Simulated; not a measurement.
# RbBr (Pm-3m): phonons against volume, part 3 of 4

Wanted: mode Grüneisen parameters of RbBr and a free-energy fit over volumes. The starting cell is a computed one from a database.

DFT LDA, scalar-relativistic, plane waves, PAW.

So far, highest frequency (cm⁻¹): step 6 (phonons, V/V0 1) 130.

## 8. Phonons, V/V0 1.015

The same q-mesh and k-mesh are kept at every volume, so that much of their error can cancel in the differences.

File input.yaml:

```yaml
crystal:
  lattice:
    - [3.9872478929, 0.0, 0.0]
    - [0.0, 3.9872478929, 0.0]
    - [0.0, 0.0, 3.9872478929]
  atoms:
    - { symbol: Rb, position: [0.0, 0.0, 0.0] }
    - { symbol: Br, position: [0.5, 0.5, 0.5] }
kpoints:
  mp_grid: { grid: [8, 8, 8] }
hamiltonian:
  xc: lda
scf:
  occupations: { method: fixed }
output:
  eigenvalues: true
phonons:
  method: dfpt
  dielectric: true
  rigid_motions: translations
  qmesh: [4, 4, 4]
  temperatures: { t_max: 1000, t_step: 50 }
  qpath:
    path:
      - [[0.0, 0.0, 0.0], [0.0, 0.5, 0.0], [0.5, 0.5, 0.0], [0.0, 0.0, 0.0], [0.5, 0.5, 0.5], [0.0, 0.5, 0.0]]
      - [[0.5, 0.5, 0.5], [0.5, 0.5, 0.0]]
    npoints: 10
```

Launch:

```console
$ dft run input.yaml --threads 2 --pin off --max-ram 5120MiB --backend cpu --events-out ev --progress --plain --runs-dir out
```

Numbers of over 12 decimals in the logs are rounded to 6 here.

What it wrote:

```text
[...]
Crystal: 2 atoms, lattice volume = 63.390 Å³
Basis set: ecut = 420 eV, 1237 PW (Γ), exchange–correlation on 54×54×54 points (8 copies of the dense FFT grid, shifted against one another)
Bands: 12, of which v1, the nominal top of the filled ones, is band 8 counted from 1 (7 counted from 0)
Symmetry: 48 space group operations
k-points: 75 of 512 (irreducible under 8 space group operations, time reversal used)
[...]
optical modes at Γ + LO–TO along q̂ = [0.0000, 1.0000, 0.0000]:
      ω (cm⁻¹)  modes    IR ((D/Å)²/amu)
         84.88      2             1.6900
        127.50      1             0.8450
  optical modes at Γ + LO–TO along q̂ = [0.0000, 0.0000, 1.0000]:
      ω (cm⁻¹)  modes    IR ((D/Å)²/amu)
         84.88      2             1.6900
        127.50      1             0.8450
--- Phonons (arbitrary-q DFPT): 10 irreducible q on the 4×4×4 mesh ---
[...]
interpolated dispersion: 63 rows × 6 modes
[...]
[key lines of the parts left out:]
SCF converged after 7 iterations
Free energy (F): -5868.126439 eV
Fermi energy:    3.343714 eV
```

It took 3 min on 2 threads of Arm Neoverse V2, shared host; peak memory 0.82 GiB.

No mode is imaginary beyond numerical noise at the solved wavevectors. The highest zone-centre mode (no LO–TO term) moved by -4.2 % for a volume change of +1.5 %.

## 9. A cell at another volume, V/V0 0.985

Symmetry fixes every atom, so a single point at the scaled cell gives the energy and pressure of this member.

The cell differs from the one that the last finished run ended in (a 3.987 → 3.948 Å, b 3.987 → 3.948 Å, c 3.987 → 3.948 Å).

input.yaml, the sections that differ from step 8:

```yaml
crystal:
  lattice:
    - [3.9475711524, 0.0, 0.0]
    - [0.0, 3.9475711524, 0.0]
    - [0.0, 0.0, 3.9475711524]
  atoms:
    - { symbol: Rb, position: [0.0, 0.0, 0.0] }
    - { symbol: Br, position: [0.5, 0.5, 0.5] }
output:
  forces: true
  stress: true
  eigenvalues: true
# kpoints, hamiltonian, scf: as in step 8
# phonons: removed
```

What it wrote:

```text
[...]
Crystal: 2 atoms, lattice volume = 61.516 Å³
Basis set: ecut = 420 eV, 1213 PW (Γ)
Bands: 12, of which v1, the nominal top of the filled ones, is band 8 counted from 1 (7 counted from 0)
Symmetry: 48 space group operations
[...]
k-points: 35 of 512
[...]
P = ⅓ Tr σ = 0.3508 GPa (3.508 kbar)
--- Band table (eV; the first three rows and the last of 35) ---
  k-point 0: bands = [... 4 lower, -5.1997, 3.4750, 3.4750, 3.4750, 7.8039, 8.7513, 8.7513, 13.8067]
  k-point 1: bands = [... 4 lower, -5.1876, 3.0631, 3.4525, 3.4525, 8.2690, 8.8827, 9.1995, 13.7059]
  k-point 2: bands = [... 4 lower, -5.1582, 2.2909, 3.3967, 3.3967, 9.2638, 9.2658, 10.3246, 13.5841]
  k-point 34: bands = [... 4 lower, -5.5402, 1.8803, 1.8803, 1.8803, 12.0793, 12.0793, 12.0793, 13.4975]
[key lines of the parts left out:]
SCF converged after 6 iterations
Free energy (F): -5868.126426 eV
Fermi energy:    3.627962 eV
```

Elapsed: 0.86 s, on 2 threads; peak memory 0.29 GiB.

The run ends at a pressure of 0.35 GPa.

## 10. Lattice dynamics at this volume, V/V0 0.985

Phonons at this volume give one point of F(V, T); meshes stay fixed along the series.

input.yaml, the sections that differ from step 9:

```yaml
output:
  eigenvalues: true
phonons:
  method: dfpt
  dielectric: true
  rigid_motions: translations
  qmesh: [4, 4, 4]
  temperatures: { t_max: 1000, t_step: 50 }
  qpath:
    path:
      - [[0.0, 0.0, 0.0], [0.0, 0.5, 0.0], [0.5, 0.5, 0.0], [0.0, 0.0, 0.0], [0.5, 0.5, 0.5], [0.0, 0.5, 0.0]]
      - [[0.5, 0.5, 0.5], [0.5, 0.5, 0.0]]
    npoints: 10
# crystal, kpoints, hamiltonian, scf: as in step 9
```

What it wrote:

```text
[...]
Crystal: 2 atoms, lattice volume = 61.516 Å³
Basis set: ecut = 420 eV, 1213 PW (Γ), exchange–correlation on 54×54×54 points (8 copies of the dense FFT grid, shifted against one another)
Bands: 12, of which v1, the nominal top of the filled ones, is band 8 counted from 1 (7 counted from 0)
Symmetry: 48 space group operations
k-points: 75 of 512 (irreducible under 8 space group operations, time reversal used)
[...]
optical modes at Γ + LO–TO along q̂ = [0.0000, 1.0000, 0.0000]:
      ω (cm⁻¹)  modes    IR ((D/Å)²/amu)
         92.40      2             1.6824
        132.93      1             0.8412
  optical modes at Γ + LO–TO along q̂ = [0.0000, 0.0000, 1.0000]:
      ω (cm⁻¹)  modes    IR ((D/Å)²/amu)
         92.40      2             1.6824
        132.93      1             0.8412
--- Phonons (arbitrary-q DFPT): 10 irreducible q on the 4×4×4 mesh ---
[...]
interpolated dispersion: 63 rows × 6 modes
[...]
[key lines of the parts left out:]
SCF converged after 7 iterations
Free energy (F): -5868.126420 eV
Fermi energy:    3.627959 eV
```

Run time: 3 min. Hardware: 2 threads; peak memory 0.81 GiB.

No mode is imaginary beyond numerical noise at the solved wavevectors. The highest zone-centre mode (no LO–TO term) moved by +4.3 % for a volume change of -1.5 %.

## 11. Single point at a scaled cell, V/V0 1.03

Symmetry fixes every atom, so a single point at the scaled cell gives the energy and pressure of this member.

The cell differs from the one that the last finished run ended in (a 3.948 → 4.007 Å, b 3.948 → 4.007 Å, c 3.948 → 4.007 Å).

input.yaml, the sections that differ from step 10:

```yaml
crystal:
  lattice:
    - [4.006793538, 0.0, 0.0]
    - [0.0, 4.006793538, 0.0]
    - [0.0, 0.0, 4.006793538]
  atoms:
    - { symbol: Rb, position: [0.0, 0.0, 0.0] }
    - { symbol: Br, position: [0.5, 0.5, 0.5] }
output:
  forces: true
  stress: true
  eigenvalues: true
# kpoints, hamiltonian, scf: as in step 10
# phonons: removed
```

What it wrote:

```text
[...]
Crystal: 2 atoms, lattice volume = 64.327 Å³
Basis set: ecut = 420 eV, 1237 PW (Γ)
Bands: 12, of which v1, the nominal top of the filled ones, is band 8 counted from 1 (7 counted from 0)
Symmetry: 48 space group operations
[...]
k-points: 35 of 512
[...]
P = ⅓ Tr σ = -0.6243 GPa (-6.243 kbar)
--- Band table (eV; the first three rows and the last of 35) ---
  k-point 0: bands = [... 4 lower, -5.6701, 3.0518, 3.0518, 3.0518, 7.2005, 8.4066, 8.4066, 13.2702]
  k-point 1: bands = [... 4 lower, -5.6599, 2.6688, 3.0338, 3.0338, 7.6488, 8.5333, 8.8193, 13.1705]
  k-point 2: bands = [... 4 lower, -5.6350, 1.9480, 2.9890, 2.9890, 8.6222, 8.9024, 9.8489, 13.0423]
  k-point 34: bands = [... 4 lower, -5.9732, 1.5921, 1.5921, 1.5921, 11.4832, 11.4832, 11.4832, 12.8360]
[key lines of the parts left out:]
SCF converged after 6 iterations
Free energy (F): -5868.123646 eV
Fermi energy:    3.208414 eV
```

Elapsed: 0.86 s, on 2 threads; peak memory 0.29 GiB.

The run ends at a pressure of -0.62 GPa.

## 12. Lattice dynamics at this volume, V/V0 1.03

The same q-mesh and k-mesh are kept at every volume, so that much of their error can cancel in the differences.

input.yaml, the sections that differ from step 11:

```yaml
output:
  eigenvalues: true
phonons:
  method: dfpt
  dielectric: true
  rigid_motions: translations
  qmesh: [4, 4, 4]
  temperatures: { t_max: 1000, t_step: 50 }
  qpath:
    path:
      - [[0.0, 0.0, 0.0], [0.0, 0.5, 0.0], [0.5, 0.5, 0.0], [0.0, 0.0, 0.0], [0.5, 0.5, 0.5], [0.0, 0.5, 0.0]]
      - [[0.5, 0.5, 0.5], [0.5, 0.5, 0.0]]
    npoints: 10
# crystal, kpoints, hamiltonian, scf: as in step 11
```

What it wrote:

```text
[...]
Crystal: 2 atoms, lattice volume = 64.327 Å³
Basis set: ecut = 420 eV, 1237 PW (Γ), exchange–correlation on 54×54×54 points (8 copies of the dense FFT grid, shifted against one another)
Bands: 12, of which v1, the nominal top of the filled ones, is band 8 counted from 1 (7 counted from 0)
Symmetry: 48 space group operations
k-points: 75 of 512 (irreducible under 8 space group operations, time reversal used)
[...]
optical modes at Γ + LO–TO along q̂ = [0.0000, 1.0000, 0.0000]:
      ω (cm⁻¹)  modes    IR ((D/Å)²/amu)
         81.22      2             1.6938
        124.94      1             0.8469
  optical modes at Γ + LO–TO along q̂ = [0.0000, 0.0000, 1.0000]:
      ω (cm⁻¹)  modes    IR ((D/Å)²/amu)
         81.22      2             1.6938
        124.94      1             0.8469
--- Phonons (arbitrary-q DFPT): 10 irreducible q on the 4×4×4 mesh ---
[...]
interpolated dispersion: 63 rows × 6 modes
[...]
[key lines of the parts left out:]
SCF converged after 7 iterations
Free energy (F): -5868.123640 eV
Fermi energy:    3.208413 eV
```

The job ended after 3.1 min (2 threads; peak memory 0.82 GiB).

No mode is imaginary beyond numerical noise at the solved wavevectors. The highest zone-centre mode (no LO–TO term) moved by -8.3 % for a volume change of +3.0 %.

## 13. A cell at another volume, V/V0 0.97

Symmetry fixes every atom, so a single point at the scaled cell gives the energy and pressure of this member.

The cell differs from the one that the last finished run ended in (a 4.007 → 3.927 Å, b 4.007 → 3.927 Å, c 4.007 → 3.927 Å).

input.yaml, the sections that differ from step 12:

```yaml
crystal:
  lattice:
    - [3.9274301328, 0.0, 0.0]
    - [0.0, 3.9274301328, 0.0]
    - [0.0, 0.0, 3.9274301328]
  atoms:
    - { symbol: Rb, position: [0.0, 0.0, 0.0] }
    - { symbol: Br, position: [0.5, 0.5, 0.5] }
output:
  forces: true
  stress: true
  eigenvalues: true
# kpoints, hamiltonian, scf: as in step 12
# phonons: removed
```

What it wrote:

```text
[...]
Crystal: 2 atoms, lattice volume = 60.579 Å³
Basis set: ecut = 420 eV, 1213 PW (Γ)
Bands: 12, of which v1, the nominal top of the filled ones, is band 8 counted from 1 (7 counted from 0)
Symmetry: 48 space group operations
[...]
k-points: 35 of 512
[...]
P = ⅓ Tr σ = 0.7396 GPa (7.396 kbar)
--- Band table (eV; the first three rows and the last of 35) ---
  k-point 0: bands = [... 4 lower, -5.0346, 3.6262, 3.6262, 3.6262, 8.0204, 8.8727, 8.8727, 13.9955]
  k-point 1: bands = [... 4 lower, -5.0218, 3.2040, 3.6021, 3.6021, 8.4904, 9.0057, 9.3344, 13.8944]
  k-point 2: bands = [... 4 lower, -4.9906, 2.4135, 3.5420, 3.5420, 9.3937, 9.4908, 10.4949, 13.7750]
  k-point 34: bands = [... 4 lower, -5.3887, 1.9824, 1.9824, 1.9824, 12.2911, 12.2911, 12.2911, 13.7322]
[key lines of the parts left out:]
SCF converged after 6 iterations
Free energy (F): -5868.123264 eV
Fermi energy:    3.777370 eV
```

Elapsed: 0.85 s, on 2 threads; peak memory 0.28 GiB.

The run ends at a pressure of 0.74 GPa.

## 14. Phonons, V/V0 0.97

The same q-mesh and k-mesh are kept at every volume, so that much of their error can cancel in the differences.

input.yaml, the sections that differ from step 13:

```yaml
output:
  eigenvalues: true
phonons:
  method: dfpt
  dielectric: true
  rigid_motions: translations
  qmesh: [4, 4, 4]
  temperatures: { t_max: 1000, t_step: 50 }
  qpath:
    path:
      - [[0.0, 0.0, 0.0], [0.0, 0.5, 0.0], [0.5, 0.5, 0.0], [0.0, 0.0, 0.0], [0.5, 0.5, 0.5], [0.0, 0.5, 0.0]]
      - [[0.5, 0.5, 0.5], [0.5, 0.5, 0.0]]
    npoints: 10
# crystal, kpoints, hamiltonian, scf: as in step 13
```

What it wrote:

```text
[...]
Crystal: 2 atoms, lattice volume = 60.579 Å³
Basis set: ecut = 420 eV, 1213 PW (Γ), exchange–correlation on 54×54×54 points (8 copies of the dense FFT grid, shifted against one another)
Bands: 12, of which v1, the nominal top of the filled ones, is band 8 counted from 1 (7 counted from 0)
Symmetry: 48 space group operations
k-points: 75 of 512 (irreducible under 8 space group operations, time reversal used)
[...]
optical modes at Γ + LO–TO along q̂ = [0.0000, 1.0000, 0.0000]:
      ω (cm⁻¹)  modes    IR ((D/Å)²/amu)
         96.29      2             1.6787
        135.81      1             0.8393
  optical modes at Γ + LO–TO along q̂ = [0.0000, 0.0000, 1.0000]:
      ω (cm⁻¹)  modes    IR ((D/Å)²/amu)
         96.29      2             1.6787
        135.81      1             0.8393
--- Phonons (arbitrary-q DFPT): 10 irreducible q on the 4×4×4 mesh ---
[...]
interpolated dispersion: 63 rows × 6 modes
[...]
[key lines of the parts left out:]
SCF converged after 7 iterations
Free energy (F): -5868.123259 eV
Fermi energy:    3.777368 eV
```

Elapsed: 3 min, on 2 threads; peak memory 0.79 GiB; 5.9 min of CPU time.

LO-TO term included. The phonon branches at the labelled points (cm⁻¹):

```tsv
point	branch 1	branch 2	branch 3	branch 4	branch 5	branch 6
Γ	0	0	0	96	96	136
halfway	36	36	65	89	89	130
X	63	63	71	71	108	110
halfway	61	68	68	76	105	110
M	59	65	65	65	113	113
halfway	45	49	82	83	105	108
Γ	0	0	0	96	96	136
halfway	59	59	86	95	99	99
R	84	84	84	98	98	98
halfway	67	73	74	86	101	107
X	63	63	71	71	108	110
jump to R	84	84	84	98	98	98
halfway	73	73	73	85	108	108
M	59	65	65	65	113	113
```

The phonon branches as a text plot (rows in cm⁻¹):

```
    133 |****                   ****
    127 |    *                 *    *
    122 |     *
    116 |      *       *      *      **
    110 |       ******* ******                       *****   ****
    105 |      * ****     *  **        *    *    **** ***  **
     99 |                  **  ***********************    *
     93 |***               **  ***      *        **        *
     88 |   ***               *         *          **       **
     82 |     *           *  *           ** *******  *    **
     76 |    *    ***    * **          *   **    **** **   ** *
     71 |      *******    *   *                   ********   ***
     65 |   *   **********           **  **         ******    ***
     59 |      *  *********             *                      **
     54 |                 ***  *
     48 |     *            ***         *
     42 |  * *               **     *
     37 |   *                 * *    **
     31 |                      *
     25 | *                        **
     20 |  *                    **
     14 |**                        *
      8 |*                       *
      3 |                         *
         Γ      X      M          Γ            R        X|R     M
```

No mode is imaginary beyond numerical noise at the solved wavevectors. The highest zone-centre mode (no LO–TO term) moved by +8.7 % for a volume change of -3.0 %.

(Part 3 of 4 ends here.)

[Logs are printed without paths, hosts, clocks, repeated set-up lines and the standing remarks that a program may print on its own settings, such as how far it seeks lower states.]

[Hosts, paths, dates, database ids (printed as entryN), source tags and the programs' standing remarks are cut or masked in the printed files.]

[A step with changed settings may run another functional than the one named; its input shows which.]


